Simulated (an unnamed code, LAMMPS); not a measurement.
## Liquid acetonitrile at 298 K (108 atoms): cost and accuracy of settings

Aim: see how far forces, energy, pressure and gap of liquid acetonitrile at 298 K (108 atoms) move when the settings change, and what each change costs. A setting counts as converged where the r.m.s. difference of forces stays under 1 % of the r.m.s. force.

Method: Kohn-Sham DFT, PBE+D3(BJ), PAW (set soft_2), plane waves, in the unnamed code.

## 1. Set-up

The cell holds 108 atoms: 36 C, 18 N and 54 H. Cell: a = 11.620 Å, b = 11.620 Å, c = 11.620 Å, α = 90.0°, β = 90.0°, γ = 90.0°. 18 acetonitrile placed at random, at 0.782 g/cm³; overlaps pushed apart, then 10 ps at 398 K with MMFF94 bonds, angles, torsions, charges and radii (Halgren, J. Comput. Chem. 17, 490 (1996)) in harmonic and 12-6 forms. Snapshot after 20 ps at 298 K and fixed volume. The starting density is a measured one.

What the set-up can't give: The network of contacts between molecules at the start is that of the classical potential that made the cell, and needn't be the one that DFT or experiment would give. The Brillouin zone is sampled at Γ only, in a cell whose shortest periodic width is 12 Å.

## 2. Making the structure

A classical potential supplies the starting structure, since it reaches far longer times than DFT.

This step: classical MD, MMFF94 bonds, angles, torsions, charges and radii (Halgren, J. Comput. Chem. 17, 490 (1996)) in harmonic and 12-6 forms (LAMMPS 22 Jul 2025 - Update 4).

in.lmp

```
# liquid acetonitrile
units real
atom_style full
boundary p p p
bond_style harmonic
angle_style harmonic
dihedral_style opls
improper_style harmonic
special_bonds lj 0 0 0.5 coul 0 0 0.75
read_data data.lmp
neigh_modify delay 0 every 1 check yes one 4000
comm_modify cutoff 12.0
timestep 0.5
thermo_style custom step time temp pe press density
thermo_modify norm yes
# push overlapping molecules apart
pair_style soft 2.6
pair_coeff * * 0.0
variable a equal ramp(1,60)
fix ad all adapt 1 pair soft a * * v_a
velocity all create 398 395251 mom yes dist gaussian
fix lim all nve/limit 0.03
fix lan all langevin 398 398 50 395252 zero yes
thermo 1000
run 3000 post no
unfix ad
pair_style lj/cut/coul/long 9.0
pair_modify mix arithmetic tail yes
pair_coeff 1 1 0.0678 3.3680   # C
pair_coeff 2 2 0.0678 3.5530   # C
pair_coeff 3 3 0.0721 3.3270   # N
pair_coeff 4 4 0.0216 2.5400   # H
kspace_style pppm 1.0e-4
thermo 100
# [... 16 lines left out ...]
compute msd all msd com yes
thermo 5000
fix md all nvt temp 298 298 100
run 20000 post no
print "== T298: mean square displacement over the hold $(c_msd[4]:%.2f) A^2"
unfix md
uncompute msd
write_dump all custom T298.dump id type xs ys zs modify sort id
```

Launch:

```console
$ lmp -in in.lmp -log none -nocite
```

Numbers of over 12 decimals in the logs are rounded to 6 here.

Output:

```text
LAMMPS (22 Jul 2025 - Update 4)
Reading data file ...
  orthogonal box = (0 0 0) to (11.62037 11.62037 11.62037)
  108 atoms
  orthogonal box = (0 0 0) to (11.62037 11.62037 11.62037)
  90 bonds
  126 angles
   Step          Time           Temp          PotEng         Press         Density
         0   0              398            0.071719442    3102.819       0.78199971
      1000   500            380.87392      0.80823549     7196.5827      0.78199971
      2000   1000           340.84987      0.85847908     2092.897       0.78199971
      3000   1500           367.01545      0.78917894     1126.7329      0.78199971
[... 30 lines left out ...]
   Step          Time           Temp          PotEng         Press         Density
[... 4 lines left out ...]
   Step          Time           Temp          PotEng         Press         Density
[... 2 lines left out ...]
     25000   24000          302.57829     -0.71349504     5314.7232      0.78199971
     30000   29000          313.97658     -0.59847885    -2587.3141      0.78199971
     35000   34000          313.05973     -0.62423124    -3539.8858      0.78199971
     37000   36000          281.36651     -0.56902553    -1569.8618      0.78199971
== T298: mean square displacement over the hold 19.31 A^2
```

The input also reads data.lmp (atoms, bonds and types; not printed here).

## 3. Plane-wave single point

The first run fixes the reference, at a cutoff of 420 eV.

input.yaml

```yaml
crystal:
  lattice:
    - [11.62037, 0.0, 0.0]
    - [0.0, 11.62037, 0.0]
    - [0.0, 0.0, 11.62037]
  atoms:
    - { symbol: C, position: [0.14884, 0.91177, 0.53139] }
    - { symbol: C, position: [0.2164, 0.8233, 0.5931] }
    - { symbol: "N", position: [0.26741, 0.74946, 0.63687] }
    - { symbol: H, position: [0.12372, 0.97824, 0.59585] }
    - { symbol: H, position: [0.20414, 0.94147, 0.4712] }
    - { symbol: H, position: [0.07055, 0.88054, 0.49824] }
    - { symbol: C, position: [0.37232, 0.1077, 0.77071] }
    - { symbol: C, position: [0.33143, 0.22311, 0.80408] }
    - { symbol: "N", position: [0.29448, 0.30949, 0.83487] }
    - { symbol: H, position: [0.2991, 0.06425, 0.74082] }
    - { symbol: H, position: [0.44124, 0.10557, 0.70767] }
    - { symbol: H, position: [0.39685, 0.06631, 0.85551] }
    - { symbol: C, position: [0.96125, 0.2853, 0.37176] }
    - { symbol: C, position: [0.01832, 0.36049, 0.28844] }
    - { symbol: "N", position: [0.07582, 0.41576, 0.22795] }
    - { symbol: H, position: [0.8683, 0.29044, 0.37074] }
    - { symbol: H, position: [0.97911, 0.19735, 0.33764] }
    - { symbol: H, position: [0.99302, 0.29924, 0.45495] }
    - { symbol: C, position: [0.01294, 0.20653, 0.91329] }
    - { symbol: C, position: [0.05508, 0.09266, 0.88846] }
    - { symbol: "N", position: [0.08865, 0.00015, 0.86496] }
    - { symbol: H, position: [0.96467, 0.20076, 0.99403] }
    - { symbol: H, position: [0.09169, 0.26162, 0.91705] }
    - { symbol: H, position: [0.95627, 0.23628, 0.85] }
    - { symbol: C, position: [0.18537, 0.55828, 0.948] }
    - { symbol: C, position: [0.28024, 0.60114, 0.0184] }
    - { symbol: "N", position: [0.36742, 0.6238, 0.06441] }
    - { symbol: H, position: [0.09967, 0.5972, 0.96081] }
    - { symbol: H, position: [0.20195, 0.56978, 0.8577] }
    - { symbol: H, position: [0.18635, 0.4649, 0.97308] }
    - { symbol: C, position: [0.47631, 0.37914, 0.41107] }
    - { symbol: C, position: [0.53731, 0.31462, 0.49899] }
    - { symbol: "N", position: [0.56562, 0.24334, 0.56315] }
    - { symbol: H, position: [0.4531, 0.32897, 0.33651] }
    - { symbol: H, position: [0.39597, 0.41411, 0.45175] }
    - { symbol: H, position: [0.52492, 0.45092, 0.37664] }
    - { symbol: C, position: [0.84527, 0.01407, 0.20756] }
    - { symbol: C, position: [0.7504, 0.93044, 0.19695] }
    - { symbol: "N", position: [0.68068, 0.86456, 0.17703] }
    - { symbol: H, position: [0.85628, 0.05974, 0.12644] }
    - { symbol: H, position: [0.82386, 0.07732, 0.26965] }
    - { symbol: H, position: [0.92701, 0.97904, 0.23374] }
    - { symbol: C, position: [0.65049, 0.54647, 0.09845] }
    - { symbol: C, position: [0.69037, 0.47018, 0.18766] }
    - { symbol: "N", position: [0.73239, 0.41072, 0.25825] }
    - { symbol: H, position: [0.59763, 0.4962, 0.04067] }
    - { symbol: H, position: [0.59659, 0.62312, 0.12667] }
    - { symbol: H, position: [0.71932, 0.57975, 0.0449] }
    - { symbol: C, position: [0.67696, 0.22054, 0.8422] }
    - { symbol: C, position: [0.72164, 0.3362, 0.8538] }
    - { symbol: "N", position: [0.75313, 0.43067, 0.86464] }
    - { symbol: H, position: [0.66591, 0.19831, 0.75418] }
    - { symbol: H, position: [0.7283, 0.1578, 0.89723] }
    - { symbol: H, position: [0.58606, 0.22732, 0.87429] }
    - { symbol: C, position: [0.90994, 0.6502, 0.30162] }
    - { symbol: C, position: [0.0363, 0.6801, 0.30706] }
    - { symbol: "N", position: [0.13468, 0.69786, 0.30376] }
    - { symbol: H, position: [0.88591, 0.58889, 0.37016] }
    - { symbol: H, position: [0.84788, 0.72481, 0.3007] }
    - { symbol: H, position: [0.90145, 0.59499, 0.22755] }
    - { symbol: C, position: [0.76486, 0.97043, 0.58258] }
    - { symbol: C, position: [0.83087, 0.08178, 0.5963] }
    - { symbol: "N", position: [0.88732, 0.16455, 0.60222] }
    - { symbol: H, position: [0.6738, 0.99112, 0.57602] }
    - { symbol: H, position: [0.77547, 0.92234, 0.49987] }
    - { symbol: H, position: [0.77706, 0.90457, 0.64443] }
    - { symbol: C, position: [0.34051, 0.31748, 0.12114] }
    - { symbol: C, position: [0.44558, 0.24618, 0.09879] }
    - { symbol: "N", position: [0.52862, 0.19352, 0.07897] }
    - { symbol: H, position: [0.3177, 0.36267, 0.04074] }
    - { symbol: H, position: [0.26918, 0.2583, 0.14092] }
    - { symbol: H, position: [0.36122, 0.38658, 0.18128] }
    - { symbol: C, position: [0.18614, 0.46278, 0.62758] }
    - { symbol: C, position: [0.21538, 0.34495, 0.58092] }
    - { symbol: "N", position: [0.23664, 0.24788, 0.55849] }
    - { symbol: H, position: [0.25674, 0.52272, 0.62378] }
    - { symbol: H, position: [0.12278, 0.50563, 0.57247] }
    - { symbol: H, position: [0.14786, 0.45981, 0.71025] }
    [... 24 atom lines left out ...]
    - { symbol: C, position: [0.79528, 0.45574, 0.60411] }
    - { symbol: C, position: [0.86637, 0.55712, 0.59595] }
    - { symbol: "N", position: [0.91544, 0.64644, 0.59785] }
    - { symbol: H, position: [0.71203, 0.4863, 0.64348] }
    - { symbol: H, position: [0.79192, 0.42636, 0.51313] }
    - { symbol: H, position: [0.83022, 0.38456, 0.65386] }
kpoints:
  mp_grid: { grid: [1, 1, 1] }
hamiltonian:
  xc: pbe
  dispersion: d3bj
scf:
  occupations: { method: fixed }
output:
  forces: true
  stress: true
  populations: intrinsic
  dos:
    method: { smearing: { sigma: 0.08 } }
    de: 0.1
    projected: { site_lists: { C: [C], H: [H], "N": ["N"] } }
  eigenvalues: true
  write_density: true
  write_potential: true
  volumetric_format: npy
```

Launch:

```console
$ dft run input.yaml --threads 4 --pin off --max-ram 8192MiB --backend cpu --events-out ev --progress --plain --runs-dir out
```

Output:

```text
Engine: dft, aarch64-unknown-linux-gnu
Pseudopotentials: kind: paw
Pseudopotential: C, paw, valence charge 4, recommended cutoff 420 eV (normal), C.paw
Pseudopotential: N, paw, valence charge 5, recommended cutoff 420 eV (normal), N.paw
Pseudopotential: H, paw, valence charge 1, recommended cutoff 420 eV (normal), H.paw
[... 5 lines on functional and potentials left out ...]
Crystal: 108 atoms, lattice volume = 1569.133 Å³
Basis set: ecut = 420 eV, 30839 PW (Γ), exchange–correlation on 160×160×160 points (8 copies of the dense FFT grid, shifted against one another)
Bands: 252, of which v1, the nominal top of the filled ones, is band 144 counted from 1 (143 counted from 0)
Symmetry: 1 space group operations
Space group: P1 (ITA 1), of the structure as read, at distance tolerance 1.2e-4 Å
k-points: 1
[... 7 lines on functional and potentials left out ...]
Initial density: superposition of atomic densities (neutral atoms: chi_scale 0, normalization atom), corrected by the library's trained network
Initial wavefunctions: pseudopotential atomic-orbital guess
Functional: x = pbe(κ = 0.804, μ = 0.219515), c = pbe(β = 0.066725)
SCF iter   1: F=—  HF=-16803.408665 eV  |F-HF|=—  |Δ(HF+E_count)|=         —  Δρ=3.26e-3  dr2=2.57e-1  ethr=1.77e-3  ⟨swp⟩=5.0  Hψ=864  notcnv=0  defer=104
preconditioner: auto → Resta (q_TF=auto, 2.057 Å⁻¹)  ε∞=2.3  [insulator: Δε(μ)=6.067 eV  Ē_g=14.152 eV  n_scr=250 (ndim 8)  ℏωp=15.9 eV  f_vac=0.273  ε∞_Penn≈2.3]
SCF iter   2: F=—  HF=-16803.435957 eV  |F-HF|=—  |Δ(HF+E_count)|=   2.73e-2  Δρ=2.02e-3  dr2=8.65e-2  ethr=8.93e-5  ⟨swp⟩=2.0  Hψ=438  notcnv=0  defer=106
SCF iter   3: F=—  HF=-16803.441227 eV  |F-HF|=—  |Δ(HF+E_count)|=   5.27e-3  Δρ=1.14e-3  dr2=3.56e-2  ethr=3.00e-5  ⟨swp⟩=3.0  Hψ=296  notcnv=0  defer=106
SCF iter   4: F=—  HF=-16803.440119 eV  |F-HF|=—  |Δ(HF+E_count)|=   1.11e-3  Δρ=3.02e-4  dr2=2.62e-3  ethr=1.24e-5  ⟨swp⟩=4.0  Hψ=287  notcnv=0  defer=106
SCF iter   5: F=—  HF=-16803.439509 eV  |F-HF|=—  |Δ(HF+E_count)|=   6.11e-4  Δρ=2.24e-4  dr2=9.95e-4  ethr=9.11e-7  ⟨swp⟩=2.0  Hψ=434  notcnv=0  defer=106
SCF iter   6: F=—  HF=-16803.439344 eV  |F-HF|=—  |Δ(HF+E_count)|=   1.65e-4  Δρ=1.05e-4  dr2=1.99e-4  ethr=3.45e-7  ⟨swp⟩=2.0  Hψ=290  notcnv=0  defer=105
SCF iter   7: F=—  HF=-16803.439336 eV  |F-HF|=—  |Δ(HF+E_count)|=   7.88e-6  Δρ=2.62e-5  dr2=1.26e-5  ethr=6.92e-8  ⟨swp⟩=2.0  Hψ=291  notcnv=0  defer=105
SCF iter   8: F=—  HF=-16803.439369 eV  |F-HF|=—  |Δ(HF+E_count)|=   3.33e-5  Δρ=1.66e-5  dr2=5.47e-6  ethr=4.37e-9  ⟨swp⟩=2.0  Hψ=291  notcnv=0  defer=105
SCF iter   9: F=—  HF=-16803.439368 eV  |F-HF|=—  |Δ(HF+E_count)|=   7.57e-7  Δρ=5.07e-6  dr2=4.49e-7  ethr=1.90e-9  ⟨swp⟩=2.0  Hψ=391  notcnv=0  defer=105
SCF iter  10: F=-16803.439368 eV  HF=-16803.439368 eV  |F-HF|=2.98e-10  |Δ(HF+E_count)|=   1.26e-7  Δρ=1.69e-6  dr2=5.69e-8  ethr=3.47e-11  ⟨swp⟩=21.0  Hψ=2441  notcnv=0
SCF 1 converged in 10 iterations: F = -16803.439368 eV  dr2 = 5.69e-8
  greatest PAW one-centre occupation: 0.843 electrons in one spin orbital (limit 2), on the N atom at site 38 (counted from 0), in its partial waves of l = 0
WARN: The input density's exchange-correlation potential varies sharply where the density is thin. Do not read a vacuum level from v_tot or v_xc, or from such a field of the output density. On a cell that repeats whose density bears no net charge and no dipole along the vacuum's axis use v_es (v_loc + v_h of the components); [...]
SCF converged after 10 iterations
Free energy (F): -16803.439368 eV
Harris-Foulkes:  -16803.439368 eV  (|F-HF|=2.98e-10)
Internal energy: -16803.439368 eV  (E = F + TS)
E sigma→0 (E₀):  -16803.439368 eV
Fermi energy:    -3.647929 eV
--- Per-component energies (eV) ---
  E_band       = -2535.133108
  E_kinetic    = 6242.230457
  E_local      = -18714.155389  (includes V_loc(G=0)·N_el)
  E_nonlocal   = 1943.604993
  E_hartree    = 6339.442982
  E_xc         = -3237.364292
  E_vxc        = -4055.976624  (∫ρ·V_xc dr)
  E_paw        = -5899.689405  (= ΣΔE_a)
  E_vpaw       = -629.650923  (= ΣTr[D̂ρ^β])
  E_aug_tail   = -0.071195  (compensation charges beyond the density's cutoff)
  E_ewald      = -3472.705998
  E_disp       = -4.731521  (pairwise vdW)
  E_smearing   = -0.000000  (= −TS)
  E_closure    = 0.000000  (closes the sum)
  Σ components = -16803.439368   (vs F -16803.439368, Δ=0.00e0)
--- Forces (eV/Å), atoms counted from 1 ---
  atom   1  C     -0.24566216    -0.76438112     4.18629581
  atom   2  C     -1.04581585     0.02771298    -0.41367356
  atom   3  N      0.28130249    -0.06104866     0.19383261
  atom   4  H      0.38710268    -0.04658665    -0.46052545
  atom   5  H      1.69890310     1.71774722    -2.65556846
  atom   6  H     -1.07519541    -0.92252312    -0.77427507
  atom   7  C      0.55625585     0.97730830     2.26402341
  atom   8  C      0.97865346    -1.78005698    -0.82970331
  atom   9  N     -0.48194202     1.28836602     0.60125646
  atom  10  H     -1.32328423    -1.01775260    -0.77220023
  atom  11  H      0.22996013     0.26251564    -0.08641893
  atom  12  H      0.10590530     0.19752945    -1.00195943
  atom  13  C     -0.11946909    -0.82189820    -2.56348297
  atom  14  C      0.02157464     0.02190456     0.45472366
[...]
atom 107  H     -0.83193807    -0.12535888     0.40417674
  atom 108  H      0.30159216     0.08746608     0.20179336
  max |Σ_I F_I| component: 2.87e-4 eV/Å
--- Stress (GPa, compression-positive) ---
       -0.305056       0.652316       0.110952
        0.652316      -1.460484      -0.063134
        0.110952      -0.063135       1.142250
  P = ⅓ Tr σ = -0.2078 GPa (-2.078 kbar)
--- Band table (eV) ---
  k-point 0: bands = ["-19.1014", "-18.9883", "-18.9334", "-18.8903", [... 236 levels ...], "7.6500", "7.6711", "7.7169", "7.7434", "7.7951", "7.8529", "7.8982", "7.9857", "8.0292", "8.0594", "8.1135", "8.1505"]
--- intrinsic populations: 108 sites ---
  site symbol       q [e]
     0      C      4.6070
     1      C      3.8148
     2      N      5.3087
[...]
107      H      0.7716
  spilling = 0.000000 (of n_electrons = 288.000000)
```

It took 15 s on 4 threads of Arm Neoverse V2, shared host; peak memory 1.5 GiB.

Reading the cycles: dr2 is the Hartree energy of the density residual (eV), the measure of convergence; HF is the Harris–Foulkes estimate of the energy, which meets the free energy F at convergence.

The program notes that the exchange-correlation potential is rough where the density is thin.

The run gave:

- free energy: -16803.4394 eV
- free energy per atom: -155.5874 eV/atom
- SCF cycles: 10
- pressure: -0.2078 GPa
- r.m.s. force component: 0.9387 eV/Å
- longest force: 4.263 eV/Å
- Fermi energy: -3.648 eV
- gap (highest filled to lowest empty level): 5.956 eV

The r.m.s. force component of 0.94 eV/Å and the pressure of -0.21 GPa set the scale for the differences below.

## 4. Support functions medium

The cell is solved in localised support functions.

This step: Kohn-Sham DFT, PBE+D3(BJ), PAW (set soft_2), localised support functions (medium) (unnamed code).

input.yaml, the sections that differ from step 3:

```yaml
scf:
  occupations: { method: fixed }
  eigensolver: { kind: { support_functions: { accuracy: medium } } }
  max_iter: 150
output:
  forces: true
  stress: true
  populations: true
  dos:
    method: { smearing: { sigma: 0.15 } }
    de: 0.1
    projected: { site_lists: { C: [C], H: [H], "N": ["N"] } }
  eigenvalues: true
# crystal, kpoints, hamiltonian: as in step 3
```

Output:

```text
Warning: scf.eigensolver.kind.support_functions: disabling space-group detection — the functions' gradient is summed over unrotated k-points, so no spatial operation reduces the k-mesh or symmetrises the density; time reversal is kept, so that k and −k are solved as one point where they differ and the mesh holds both, and exact exchange and, on two spinor components, a DFT+U term hold to it where the run has them: [...]
settings of this run that can trade accuracy for cost: scf.eigensolver.kind.support_functions [...]
[...]
Crystal: 108 atoms, lattice volume = 1569.133 Å³
Basis set: ecut = 420 eV, 30839 PW (Γ), exchange–correlation on 160×160×160 points (8 copies of the dense FFT grid, shifted against one another)
Bands: 173, of which v1, the nominal top of the filled ones, is band 144 counted from 1 (143 counted from 0)
Symmetry: 1 space group operations
k-points: 1
[...]
SCF iter   1: F=—  HF=-16832.970886 eV  |F-HF|=—  |Δ(HF+E_count)|=         —  Δρ=8.79e-2  dr2=1.33e2  ethr=1.00e-1
[...]
SCF iter  13: F=—  HF=-16803.828233 eV  |F-HF|=—  |Δ(HF+E_count)|=   4.24e-4  Δρ=1.83e-5  dr2=8.07e-6  ethr=4.09e-9  κ⁻¹=1.8e-4(r=7)
SCF iter  14: F=-16803.828518 eV  HF=-16803.828519 eV  |F-HF|=3.66e-7  |Δ(HF+E_count)|=   2.86e-4  Δρ=4.92e-6  dr2=7.63e-7  ethr=2.80e-9
SCF 1 converged in 14 iterations: F = -16803.833218 eV  dr2 = 7.63e-7
[...]
output.dos: on the support functions the solved levels are converged up to 6.827 eV from the Fermi level, so that the curves end at 6.000 eV, below the run's highest bands: a larger scf.n_extra_bands or scf.max_iter (beside forces or a stress its default or more) can extend them
SCF converged after 14 iterations
Stability not checked: this state was not tested for a lower state beside it, because the mixer in use, unlike msr1, does not test its closes by its own steps (another_mixer; see scf.mixing.algorithm and scf.lower_state_search)
Free energy (F): -16803.833218 eV
[...]
Internal energy: -16803.833218 eV  (E = F + TS)
E sigma→0 (E₀):  -16803.833218 eV
Fermi energy:    -3.648418 eV
[...]
Σ components = -16803.833218   (vs F -16803.833218, Δ=0.00e0)
--- Forces (eV/Å), atoms counted from 1 ---
  atom   1  C     -0.24931579    -0.75903599     4.18223136
  atom   2  C     -1.03776797     0.01644564    -0.40780446
  atom   3  N      0.27358880    -0.04915460     0.18747632
  atom   4  H      0.38895770    -0.05315131    -0.46762975
[...]
atom 108  H      0.29794350     0.09430059     0.19597523
  max |Σ_I F_I| component: 2.13e-3 eV/Å
--- Stress (GPa, compression-positive) ---
       -0.333899       0.652122       0.110217
        0.652123      -1.491766      -0.063119
        0.110231      -0.063126       1.114063
  P = ⅓ Tr σ = -0.2372 GPa (-2.372 kbar)
--- Band table (eV) ---
[...]
--- Löwdin populations: 108 sites ---
  site symbol       q [e]
     0      C      4.5015
     1      C      3.7596
     2      N      5.2417
[...]
107      H      0.7568
  spilling = 0.016106 (of n_electrons = 288.000000)
[...]
```

It took 1.8 min on 4 threads; peak memory 2.3 GiB; 6.9 min of CPU time.

The program notes that the band table was not solved further than the SCF left it and it switched symmetry off.

Keys that differ from the reference: support_functions.accuracy = "medium" and scf.max_iter = 150.

Forces differ from the reference by 6.8 meV/Å r.m.s., 0.73 % of their size, within a tolerance of 1 %; the energy by -3.6 meV/atom and the pressure by -0.029 GPa. It took 1.8 min and 14 cycles; the reference's time can't be set against it, since the two runs asked for unlike analyses.

[end of part 1 of 2]

[Logs are printed without paths, hosts, clocks, repeated set-up lines and the standing remarks that a program may print on its own settings, such as how far it seeks lower states.]

[Hosts, paths, dates, database ids (printed as entryN), source tags and the programs' standing remarks are cut or masked in the printed files.]

[The MMFF94 radii named for the starting cell were scaled by 0.96; in molecules described by MMFF94, hydrogen bound to N, O or S took a small fixed 12-6 site in their place.]
